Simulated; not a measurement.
# ZnO (P6_3mc): H_O, q = +2

Aim: the structure, spin and electronic states of H_O in ZnO (P6_3mc) with charge +2. The model is a cell of 72 host atoms with 1 O taken out and 1 H put in.

Calculated with an electronic-structure code; plane-wave PAW DFT, r2SCAN and HSE06; relaxation and single points of a defect supercell at fixed charge in a uniform background.

## Step 1: Starting point

The cell holds 72 atoms: 36 Zn, 35 O and 1 H. Its edges and angles: a = 9.705 Å, b = 9.705 Å, c = 10.424 Å, α = 90.0°, β = 90.0°, γ = 120.0°. It derives from ZnO (space group P6_3mc). Nearest the centre at fractional (0.556, 0.444, 0.440): H35 at 0.00 Å, Zn62 at 1.97 Å, Zn30 at 1.97 Å, Zn38 at 1.97 Å, Zn33 at 1.98 Å, O60 at 3.21 Å, O64 at 3.21 Å, O28 at 3.21 Å. The cell carries charge +2.

Coordinates:

```xyz
72
Lattice="9.7047 0.0000 0.0000 -4.8523 8.4045 0.0000 0.0000 0.0000 10.4244" Properties=species:S:1:pos:R:3 pbc="T T T"
Zn    1.6174    0.9338    2.6083
Zn    0.0000    1.8676    0.0022
O     1.6174    0.9338    4.5862
O     0.0000    1.8676    1.9801
Zn    1.6174    0.9338    7.8205
Zn    0.0000    1.8676    5.2144
O     1.6174    0.9338    9.7984
O     0.0000    1.8676    7.1923
Zn    0.0000    3.7353    2.6083
Zn   -1.6175    4.6692    0.0022
O     0.0000    3.7353    4.5862
O    -1.6175    4.6692    1.9801
Zn    0.0000    3.7353    7.8205
Zn   -1.6175    4.6692    5.2144
O     0.0000    3.7353    9.7984
O    -1.6175    4.6692    7.1923
Zn   -1.6175    6.5369    2.6083
Zn   -3.2349    7.4707    0.0022
O    -1.6175    6.5369    4.5862
O    -3.2349    7.4707    1.9801
Zn   -1.6175    6.5369    7.8205
Zn   -3.2349    7.4707    5.2144
O    -1.6175    6.5369    9.7984
O    -3.2349    7.4707    7.1923
Zn    4.8524    0.9338    2.6083
Zn    3.2349    1.8676    0.0022
O     4.8524    0.9338    4.5862
O     3.2349    1.8676    1.9801
Zn    4.8524    0.9338    7.8205
Zn    3.2349    1.8676    5.2144
O     4.8524    0.9338    9.7984
O     3.2349    1.8676    7.1923
Zn    3.2350    3.7353    2.6083
Zn    1.6174    4.6692    0.0022
H     3.2350    3.7353    4.5862
O     1.6174    4.6692    1.9801
Zn    3.2350    3.7353    7.8205
Zn    1.6174    4.6692    5.2144
O     3.2350    3.7353    9.7984
O     1.6174    4.6692    7.1923
Zn    1.6175    6.5369    2.6083
Zn    0.0000    7.4707    0.0022
O     1.6175    6.5369    4.5862
O     0.0000    7.4707    1.9801
Zn    1.6175    6.5369    7.8205
Zn    0.0000    7.4707    5.2144
O     1.6175    6.5369    9.7984
O     0.0000    7.4707    7.1923
Zn    8.0873    0.9338    2.6083
Zn    6.4698    1.8676    0.0022
O     8.0873    0.9338    4.5862
O     6.4698    1.8676    1.9801
Zn    8.0873    0.9338    7.8205
Zn    6.4698    1.8676    5.2144
O     8.0873    0.9338    9.7984
O     6.4698    1.8676    7.1923
Zn    6.4698    3.7353    2.6083
Zn    4.8523    4.6692    0.0022
O     6.4698    3.7353    4.5862
O     4.8523    4.6692    1.9801
Zn    6.4698    3.7353    7.8205
Zn    4.8523    4.6692    5.2144
O     6.4698    3.7353    9.7984
O     4.8523    4.6692    7.1923
Zn    4.8523    6.5369    2.6083
Zn    3.2349    7.4707    0.0022
O     4.8523    6.5369    4.5862
O     3.2349    7.4707    1.9801
Zn    4.8523    6.5369    7.8205
Zn    3.2349    7.4707    5.2144
O     4.8523    6.5369    9.7984
O     3.2349    7.4707    7.1923
```

Screening for the image-charge correction: ε∞ = (5.30, 5.30, 5.34), ε0 = (10.11, 10.11, 10.97), computed on the host (DFPT, PBEsol).

The cell's shortest repeat is 9.7 Å.

Spin is on, and the cell's moment is fixed at 1 μB.

## Step 2: Relaxation, r2SCAN

Each atom starts 0.05 Å or so off its site in a random direction: a symmetric start keeps its symmetry, and would miss off-centre moves and Jahn–Teller distortions. Forces are taken at one point at (¼, ¼, ¼). The cell holds 2 electrons fewer than the neutral one, with a uniform background that keeps it neutral on the whole. The electron count is odd, so at least one spin is unpaired; this run locks the moment at 1 μB.

qp2_M1.relax/input.yaml

```yaml
crystal:
  lattice:
    - [3.23489536, 0.0, 0.0]
    - [-1.61744768, 2.80150156, 0.0]
    - [0.0, 0.0, 5.21220825]
  atoms:
    - { symbol: Zn, position: [0.666667, 0.333333, 0.500418] }
    - { symbol: Zn, position: [0.333333, 0.666667, 0.000418] }
    - { symbol: O, position: [0.666667, 0.333333, 0.879892] }
    - { symbol: O, position: [0.333333, 0.666667, 0.379892] }
  supercell: [3, 3, 2]
  defects: [{ substitution: { at: 34, symbol: H } }]
total_charge: 2
basis:
  ecutwfc: 500
  xc_grid: 2
hamiltonian:
  xc: r2scan
  pseudopotentials: { kind: paw, paw: { folder: soft_1 } }
kpoints:
  mp_grid: { grid: [1, 1, 1], shift: [0.25, 0.25, 0.25] }
magnetization:
  spin_polarized: true
  initial_magnetization: 1
  spin_locking: { lock_magnetization: hard }
scf:
  occupations: { method: fixed }
  max_iter: 60
output:
  forces: true
  charged_corrections:
    epsilon: [5.3, 5.3, 5.34]
    static_epsilon: [10.11, 10.11, 10.97]
    defect_position: [0.555556, 0.444444, 0.439946]
relax:
  f_tol: 0.02
  max_steps: 60
  random_displacement: { amplitude: 0.05, seed: 541 }
checkpoint:
  write: "../qp2_M1.relax.run"
  compress: false
  write_wavefunctions: true
  write_every: 100000
```

Command:

```sh
$ dft run input.yaml --threads 32 --pin off --max-ram 84787MiB --backend cuda --events-out ev --progress --plain --runs-dir out --max-vram 78GiB
```

Numbers of over 12 decimals in the logs are rounded to 6 here.

What it wrote:

```text
[... repeated set-up lines and file paths are left out, and long positions are rounded to six places ...]
Warning: This run holds its total moment fixed (magnetization.spin_locking.lock_magnetization: hard) and mixes its density by anderson or broyden (scf.mixing.algorithm, typed or taken by auto). [...]
Engine: dft, aarch64-unknown-linux-gnu
Pseudopotentials: kind: paw
Pseudopotential: Zn, paw, valence charge 12, recommended cutoff 500 eV (meta_gga), soft_1/Zn.paw
Pseudopotential: O, paw, valence charge 6, recommended cutoff 500 eV (meta_gga), soft_1/O.paw
Pseudopotential: H, paw, valence charge 1, recommended cutoff 500 eV (meta_gga), soft_1/H.paw
Functional definition: r2SCAN
  parameter k0 = 0.174
  parameter k1 = 0.065
  parameter a1 = 4.9479
  exchange = r2scan_x(k0 = k0, k1 = k1, a1 = a1)
  correlation = r2scan_c
[...]
Crystal: 72 atoms, lattice volume = 850.248 Å³
Basis set: ecut = 500 eV, 21561 PW (Γ), exchange–correlation on 144×144×160 points (8 copies of the dense FFT grid, shifted against one another)
Bands: 393, of which v1, the nominal top of the filled ones, is band 321 counted from 1 (320 counted from 0)
Symmetry: 1 space group operations
k-points: 1
Non-local potential: Zn, projectors of the file, l = 0: 2, l = 1: 2, l = 2: 3, l = 3: 1
Non-local potential: O, projectors of the file, l = 0: 2, l = 1: 2, l = 2: 1
Non-local potential: H, projectors of the file, l = 0: 2, l = 1: 1
PAW form: soft (Blöchl's): semilocal exchange-correlation on the pseudo side does not see the compensation charge
PAW frozen core: Zn, regenerated for the run's functional (the file was generated under x = pbe(κ = 0.804, μ = 0.219515), c = pbe(β = 0.066725))
PAW frozen core: O, regenerated for the run's functional (the file was generated under x = pbe(κ = 0.804, μ = 0.219515), c = pbe(β = 0.066725))
PAW one-centre angular grid: Zn, 590 points (default); XC on 160 Gauss nodes
PAW one-centre angular grid: O, 302 points (default); XC on 160 Gauss nodes
PAW one-centre angular grid: H, 302 points (default); XC on 160 Gauss nodes
Initial density: superposition of atomic densities (chi_scale 0.1, normalization cell, long waves kept (reshape's long-wave potential 0.42 eV rms))
Starting moments: Σ|m| = 1 μB on 72 of 72 sites
Initial wavefunctions: pseudopotential atomic-orbital guess
[...]
Functional: x = r2scan, c = r2scan; τ floored in thin density (d = 2e-4 eV/Å³)
SCF iter   1: F=—  HF=-139701.742854 eV  |Δ(HF+E_count)|=         —  Δρ=6.92e-2 (↑6.74e-2 ↓6.92e-2)  dr2=8.42e1  dr2_τ=3.46e-1  dr2_m=6.40e-2  M=1.000 μB ∫|m|=1.069 μB  Hψ=3188
preconditioner: auto → Resta (q_TF=auto, 2.603 Å⁻¹)  ε∞=5.7  [insulator: Δε(μ)=0.109 eV  Ē_g=14.839 eV  n_scr=242 (ndim 8)  ℏωp=32.2 eV  f_vac=0.000  ε∞_Penn≈5.7]
spin=Collinear: Resta preconditioning applied to the charge; magnetization (m = ρ↑ − ρ↓) channel mixes plain (no charge-response kernel on spin).
SCF iter   2: F=—  HF=-139681.597512 eV  |Δ(HF+E_count)|=    2.01e1  Δρ=3.62e-2 (↑3.62e-2 ↓3.54e-2)  dr2=2.66e1  dr2_τ=9.26e-2  dr2_m=6.29e-3  M=1.000 μB ∫|m|=1.199 μB  Hψ=1435  κ⁻¹=1.0e0(r=1)
[...]
SCF iter  13: F=-139677.732928 eV  HF=-139677.732927 eV  |Δ(HF+E_count)|=   2.02e-5  Δρ=1.23e-5 (↑1.14e-5 ↓1.23e-5)  dr2=2.44e-6  dr2_τ=3.28e-8  dr2_m=3.45e-8  M=1.000 μB ∫|m|=1.242 μB  Hψ=2078
SCF 1 converged in 13 iterations: F = -139677.732928 eV  dr2 = 2.44e-6
  greatest PAW one-centre occupation: 0.988 electrons in one spin orbital (limit 2), on the Zn atom at site 37 (counted from 0), in its partial waves of l = 2
relax step   1: F+E_penalty+E_count = -139677.73292811 eV  Δ(F+E_penalty+E_count) = +0.000e0 eV  max|allowed force component| = 1.168e0 eV/Å  Δτ_max = 0.0000 Å  (13 SCF iters, dr2 threshold 1.00e-5 eV, accepted)
[... the SCF cycles and remarks between the steps are left out from here to the last step ...]
relax step   2: F+E_penalty+E_count = -139678.56237371 eV  Δ(F+E_penalty+E_count) = -8.294e-1 eV  max|allowed force component| = 7.304e-1 eV/Å  Δτ_max = 0.0718 Å  (8 SCF iters, dr2 threshold 8.53e-5 eV, accepted)
relax step   3: F+E_penalty+E_count = -139679.08224830 eV  Δ(F+E_penalty+E_count) = -5.199e-1 eV  max|allowed force component| = 8.806e-2 eV/Å  Δτ_max = 0.0621 Å  (8 SCF iters, dr2 threshold 3.33e-5 eV, accepted)
relax step   4: F+E_penalty+E_count = -139679.08918906 eV  Δ(F+E_penalty+E_count) = -6.941e-3 eV  max|allowed force component| = 2.985e-2 eV/Å  Δτ_max = 0.0179 Å  (8 SCF iters, dr2 threshold 4.85e-7 eV, accepted)
relax step   5: F+E_penalty+E_count = -139679.09103524 eV  Δ(F+E_penalty+E_count) = -1.846e-3 eV  max|allowed force component| = 1.912e-2 eV/Å  Δτ_max = 0.0299 Å  (9 SCF iters, accepted)
[...]
SCF 6 converged in 9 iterations: F = -139679.091760 eV  dr2 = 6.24e-8
relax step   6: F+E_penalty+E_count = -139679.09175983 eV  Δ(F+E_penalty+E_count) = -7.246e-4 eV  max|allowed force component| = 1.942e-2 eV/Å  Δτ_max = 0.0361 Å  (9 SCF iters, accepted)
[...]
iter 1 solved again at ethr=9.97e-12 eV; its pass at ethr=3.10e-3 eV (dr2=6.39e-8 eV) is discarded
SCF iter   1: F=—  HF=-139679.091760 eV  |Δ(HF+E_count)|=         —  Δρ=1.49e-6 (↑1.44e-6 ↓1.49e-6)  dr2=6.24e-8  dr2_τ=3.96e-10  dr2_m=2.64e-10  M=1.000 μB ∫|m|=1.244 μB  Hψ=2808
[...]
SCF iter   2: F=-139679.091760 eV  HF=-139679.091760 eV  |Δ(HF+E_count)|=   1.62e-8  Δρ=1.10e-6 (↑1.10e-6 ↓1.08e-6)  dr2=3.86e-8  dr2_τ=1.88e-10  dr2_m=2.21e-11  M=1.000 μB ∫|m|=1.244 μB  Hψ=1437
SCF 7 converged in 2 iterations: F = -139679.091760 eV  dr2 = 3.86e-8
[...]
NSCF: frozen V_eff on 1 k-points
the band table was solved once a step of the walk had ended and its energy, with any forces and stress, was formed, with the checks that follow a solve (3008 applications of the Hamiltonian). They found nothing against the state; [...]
SCF converged after 2 iterations
Stability not checked: this state was not tested for a lower state beside it, because the mixer in use, unlike msr1, does not test its closes by its own steps (another_mixer; see scf.mixing.algorithm and scf.lower_state_search)
Magnetization: 1.0000 μB (321.0000 up, 320.0000 down)
Absolute magnetization: 1.2478 μB (∫|ρ↑−ρ↓|, with the PAW one-centre terms)
Spin contamination: 0.0009 ħ² per cell (⟨S²⟩ above its minimum at these occupations)
Per-site moments (μB) at R_I (Å): [(0.00997834, 0.809370), (0.013224, 0.811266), (0.016335, 0.799339), [... 6 left out ...]
Free energy (F): -139679.091760 eV
Harris-Foulkes:  -139679.091760 eV  (|F-HF|=1.59e-8)
Internal energy: -139679.091760 eV  (E = F + TS)
E sigma→0 (E₀):  -139679.091760 eV
Fermi energy:    6.542683 (↑ 6.542683, ↓ 6.535692) eV
--- Per-component energies (eV) ---
  E_band       = 788.487752
  E_kinetic    = 11147.014609
  E_local      = -80125.530456  (includes V_loc(G=0)·N_el)
  E_nonlocal   = 31731.468871
  E_hartree    = 30236.875080
  E_xc         = -4962.919285
  E_vxc        = -5367.860338  (∫ρ·V_xc dr)
  E_paw        = -74819.912961  (= ΣΔE_a)
  E_vpaw       = -17385.951904  (= ΣTr[D̂ρ^β])
  E_aug_tail   = 0.011489  (compensation charges beyond the density's cutoff)
  E_vtau       = 315.588449  (kinetic-family band-sum trace: ∫τ·v_τ [+ j·A + Jᵃ·Aᵃ] dr)
  E_ewald      = -52878.406960
  E_core_change = -7.692147  (= ΣΔE_core)
  E_smearing   = -0.000000  (= −TS)
  E_closure    = 0.000000  (closes the sum)
  E_deformation_potential = 28.098442  (in the stress; not in F)
  Σ components = -139679.091760   (vs F -139679.091760, Δ=0.00e0)
--- Forces (eV/Å), atoms counted from 1 ---
  atom   1  Zn     0.00603066    -0.00210029     0.00946682
  atom   2  Zn    -0.00595543     0.01092510     0.00051201
  [... 4 atoms left out ...]
  [... 66 more lines of this table ...]
  max |Σ_I F_I| component: 3.09e-2 eV/Å
--- Charged-cell corrections in eV (Makov–Payne, q = +2.000 e, ε = [10.110, 10.110, 10.970]) ---
  F (periodic)     = -139679.091760  (uncorrected; the corrections below are reported, never added to it)
  E_corr1          = +0.834010  (monopole, q²α_M/2ε̄L, of the cell on which ε is isotropic)
  F Makov-Payne    = -139678.257750  (F + E_corr1; no measured alignment; for a localised charge, not one spread in a band: unchecked)
  no potential alignment in this run, which stands beside a crystal: run the host's input off dft write-host-input, and read the two finished runs by dft place-levels (neither reads a slab, a wire or a sheet, whose cell leaves a vacuum)
--- Band table (eV) ---
  k-point 0 ↑: bands = ["-12.1922", "-12.0835", "-12.0556", "-12.0251", "-11.9396", "-11.9029", "-11.8111", "-11.7933", "-11.7674", [... rest cut ...]
  k-point 0 ↓: bands = ["-12.1536", "-12.0439", "-12.0199", "-11.9853", "-11.8977", "-11.8621", "-11.7762", "-11.7584", "-11.7249", [... rest cut ...]
--- Relaxed structure (6 steps of the walk, 6 accepted, 0 SCFs on fresh bases) ---
  F+E_penalty+E_count = -139679.09175983 eV   max|allowed force component| = 1.942e-2 eV/Å
  atoms:
    - { symbol: Zn, position: [0.220418, 0.110376, 0.249420] }
    - { symbol: Zn, position: [0.110963, 0.221965, -0.000733] }
    [... 4 atoms left out ...]
  [... 66 more lines of this table ...]
```

The job ended after 10 s (1 × NVIDIA GB200 with 32 threads of Arm Neoverse V2, shared host; peak memory 2.3 GiB).

Relaxation path:

| step | energy less that of the first step (eV) | largest force component (eV/Å) |
| --- | --- | --- |
| 1 | 0.0000 | 1.1680 |
| 2 | -0.8294 | 0.7304 |
| 3 | -1.3493 | 0.0881 |
| 4 | -1.3563 | 0.0299 |
| 5 | -1.3581 | 0.0191 |
| 6 | -1.3588 | 0.0194 |

The atoms that moved most (Å, from the sites as typed, ahead of the random displacement):

| atom | dx | dy | dz | length |
| --- | --- | --- | --- | --- |
| Zn33 | -0.003 | 0.002 | -0.084 | 0.084 |
| Zn62 | 0.058 | 0.035 | 0.027 | 0.072 |
| Zn30 | -0.003 | -0.053 | 0.019 | 0.056 |
| H35 | -0.030 | 0.014 | 0.032 | 0.046 |
| Zn37 | -0.002 | 0.002 | 0.045 | 0.045 |
| O39 | 0.000 | 0.001 | 0.036 | 0.036 |
| O60 | -0.008 | -0.003 | 0.034 | 0.035 |
| O28 | -0.001 | 0.010 | 0.033 | 0.034 |

The largest force component ends at 0.0194 eV/Å, within the tolerance of 0.02 eV/Å. The energy fell by 1.36 eV, counted from the randomly displaced start.

Neighbours of H35 at the end:

| atom | distance (Å) |
| --- | --- |
| Zn38 | 1.960 |
| Zn30 | 2.030 |
| Zn62 | 2.051 |
| Zn33 | 2.094 |
| O40 | 3.133 |
| O32 | 3.163 |
| O64 | 3.172 |
| O11 | 3.181 |
| O43 | 3.183 |
| O36 | 3.184 |
| O28 | 3.208 |
| O60 | 3.210 |
| O3 | 3.213 |
| O67 | 3.220 |

## Step 3: Single point

The relaxed structure is kept and the sampling changed to a 2×2×2 shifted mesh. This run also reports how far each state near the gap is spread, and the spin density at the nuclei.

The sampling is now a 2×2×2 shifted mesh.

qp2_M1.semi/input.yaml

```yaml
crystal:
  checkpoint: "../qp2_M1.relax.run"
  host: checkpoint
total_charge: 2
basis:
  ecutwfc: 500
  xc_grid: 2
hamiltonian:
  xc: r2scan
  pseudopotentials: { kind: paw, paw: { folder: soft_1 } }
kpoints:
  mp_grid: { grid: [2, 2, 2], shift: [0.5, 0.5, 0.5] }
magnetization:
  spin_polarized: true
  initial_magnetization: 1
  spin_locking: { lock_magnetization: hard }
scf:
  occupations: { method: fixed }
  max_iter: 60
output:
  forces: true
  charged_corrections:
    epsilon: [5.3, 5.3, 5.34]
    static_epsilon: [10.11, 10.11, 10.97]
    defect_position: [0.555556, 0.444444, 0.439946]
  eigenvalues: true
  eigenstates: { localisation: true }
  efg: {}
checkpoint:
  read: "../qp2_M1.relax.run"
  write: "../qp2_M1.semi.run"
  compress: false
  write_wavefunctions: false
  write_every: 100000
```

What it wrote:

```text
[...]
crystal.checkpoint: the structure is that of <dir>, a `relax` run, at its step 6: its result, under r2scan at a charge of 2 e; 72 atoms read, 0 with a starting moment; crystal.structure_sha256 for this input is
[...]
device memory: the entry about to start is reckoned to put 25.6 GiB on a device that reports 166.0 GiB free (of which the cap on the GPU budget leaves the run 78.0 GiB)
GPU FFT provider: cuFFT
GPU libraries: cuBLAS 13.8.1, cuFFT 12.4.0, cuSOLVER 12.3.2
GPU matrix products: emulated (plane waves: as basis.precision tells), large ones in fixed point in workspaces of 1.00 GiB
Crystal: 72 atoms, lattice volume = 850.248 Å³
Basis set: ecut = 500 eV, 21561 PW (Γ), exchange–correlation on 144×144×160 points (8 copies of the dense FFT grid, shifted against one another)
Bands: 393, of which v1, the nominal top of the filled ones, is band 321 counted from 1 (320 counted from 0)
Symmetry: 1 space group operations
[...]
k-points: 4 of 8 (time reversal used)
[...]
Stability of the state it starts from, as read at its close in the collinear treatment: not read, because the mixer in use, unlike msr1, does not test its closes by its own steps (another_mixer); its run was given moments
Starting moments: Σ|m| = 1 μB on 72 of 72 sites; this step starts from the density that it was given
[...]
GPU buffer pool allocated for 414720 grid points (all kernels)
GPU transforms: local potential and band sums: pruned to the plane-wave sphere, on 72×72×80
[...]
SCF iter  11: F=-139678.695624 eV  HF=-139678.695624 eV  |Δ(HF+E_count)|=   9.56e-8  Δρ=1.02e-6 (↑9.02e-7 ↓1.02e-6)  dr2=2.29e-8  dr2_τ=1.06e-10  dr2_m=3.10e-10  M=1.000 μB ∫|m|=1.231 μB  Hψ=8061
SCF 1 converged in 11 iterations: F = -139678.695624 eV  dr2 = 2.29e-8
[...]
this state was not tested for a lower state beside it, because the mixer in use, unlike msr1, does not test its closes by its own steps (another_mixer; see scf.mixing.algorithm and scf.lower_state_search)
SCF converged after 11 iterations
Magnetization: 1.0000 μB (321.0000 up, 320.0000 down)
Absolute magnetization: 1.2362 μB (∫|ρ↑−ρ↓|, with the PAW one-centre terms)
[...]
Per-site moments (μB) at R_I (Å): [(0.00792173, 0.809370), (0.012815, 0.811266), (0.00949136, 0.799339), [... 6 left out ...]
Free energy (F): -139678.695624 eV
[...]
Internal energy: -139678.695624 eV  (E = F + TS)
E sigma→0 (E₀):  -139678.695624 eV
Fermi energy:    6.667429 (↑ 6.682418, ↓ 6.652439) eV
[...]
--- Forces (eV/Å), atoms counted from 1 ---
  atom   1  Zn    -0.00069135    -0.00268867    -0.00351268
  atom   2  Zn     0.00676586     0.00092043     0.00621226
  [... 4 atoms left out ...]
  [... 66 more lines of this table ...]
  max |Σ_I F_I| component: 2.94e-2 eV/Å
--- PAW observables at the nuclei: V_zz in 10²¹ V/m², potentials from the cell's mean, atoms counted from 1 ---
  [...]
F Makov-Payne    = n/a  (the rows are of the electrons' constant alone; dft place-levels tells what screens the charge)
[...]
--- Band table (eV; the first three rows and the last of 8) ---
[...]
```

Wall time 9.1 s (1 × NVIDIA GB200 with 32 threads); peak memory 2.4 GiB.

Under r2SCAN at a 2×2×2 shifted mesh the largest force component on this structure is 0.03 eV/Å.

From eigenstates.tsv, first k-point; energies on the run's zero. The participation number counts the atoms that a state is spread over, of 72; bands count from 0.

| spin | band | energy (eV) | occupation | participation | largest share on | share |
| --- | --- | --- | --- | --- | --- | --- |
| down | 314 | 6.295 | 1.00 | 50.1 | O39 | 0.04 |
| down | 315 | 6.347 | 1.00 | 45.3 | O72 | 0.05 |
| down | 316 | 6.397 | 1.00 | 56.4 | O47 | 0.03 |
| down | 317 | 6.413 | 1.00 | 52.0 | O51 | 0.04 |
| down | 318 | 6.435 | 1.00 | 50.6 | O63 | 0.04 |
| down | 319 | 6.547 | 1.00 | 55.1 | O51 | 0.03 |
| down | 320 | 6.635 | 0.00 | 55.4 | O23 | 0.03 |
| down | 321 | 9.444 | 0.00 | 68.6 | Zn62 | 0.03 |
| down | 322 | 10.136 | 0.00 | 52.6 | H35 | 0.04 |
| down | 323 | 10.173 | 0.00 | 50.7 | H35 | 0.05 |
| down | 324 | 10.727 | 0.00 | 61.8 | Zn69 | 0.03 |
| up | 315 | 6.290 | 1.00 | 45.9 | O72 | 0.05 |
| up | 316 | 6.347 | 1.00 | 54.9 | O47 | 0.04 |
| up | 317 | 6.379 | 1.00 | 53.6 | O31 | 0.03 |
| up | 318 | 6.386 | 1.00 | 53.3 | O44 | 0.03 |
| up | 319 | 6.519 | 1.00 | 55.3 | O51 | 0.03 |
| up | 320 | 6.575 | 1.00 | 57.4 | O23 | 0.03 |
| up | 321 | 9.424 | 0.00 | 68.8 | Zn62 | 0.03 |
| up | 322 | 10.116 | 0.00 | 52.9 | H35 | 0.04 |
| up | 323 | 10.155 | 0.00 | 50.6 | H35 | 0.05 |
| up | 324 | 10.709 | 0.00 | 61.7 | Zn69 | 0.03 |
| up | 325 | 10.864 | 0.00 | 30.8 | H35 | 0.09 |

The largest moments in the atoms' spheres: O23 0.04, O55 0.03, O71 0.03, O7 0.03, O15 0.03, O47 0.03 μB.

Isotropic hyperfine couplings from the contact spin densities (Fermi contact term with core polarisation, no dipolar part), the largest:

| atom | isotope | distance from the centre (Å) | contact spin density (e/Å³) | A (MHz) |
| --- | --- | --- | --- | --- |
| Zn2 | 67Zn | 5.92 | -0.224 | -9.3 |
| Zn66 | 67Zn | 5.92 | -0.223 | -9.3 |
| Zn50 | 67Zn | 5.92 | -0.223 | -9.2 |
| Zn18 | 67Zn | 6.74 | -0.215 | -8.9 |
| Zn10 | 67Zn | 6.74 | -0.214 | -8.9 |
| Zn42 | 67Zn | 6.74 | -0.213 | -8.8 |
| Zn53 | 67Zn | 6.47 | -0.190 | -7.9 |
| Zn21 | 67Zn | 6.46 | -0.182 | -7.6 |
| Zn26 | 67Zn | 4.94 | -0.175 | -7.3 |
| Zn58 | 67Zn | 4.94 | -0.175 | -7.3 |

(Part 1 of 2 ends here.)

[Logs are printed without paths, hosts, clocks, repeated set-up lines and the standing remarks that a program may print on its own settings, such as how far it seeks lower states.]

[Hosts, paths, dates, database ids (printed as entryN), source tags and the programs' standing remarks are cut or masked in the printed files.]

[A defect's name tells the site on which it was built; relaxed atoms can leave that site.]

[For some hosts the program warned that the k-mesh of the response run may be too coarse for force constants and the static dielectric constant; such warnings are not shown here.]
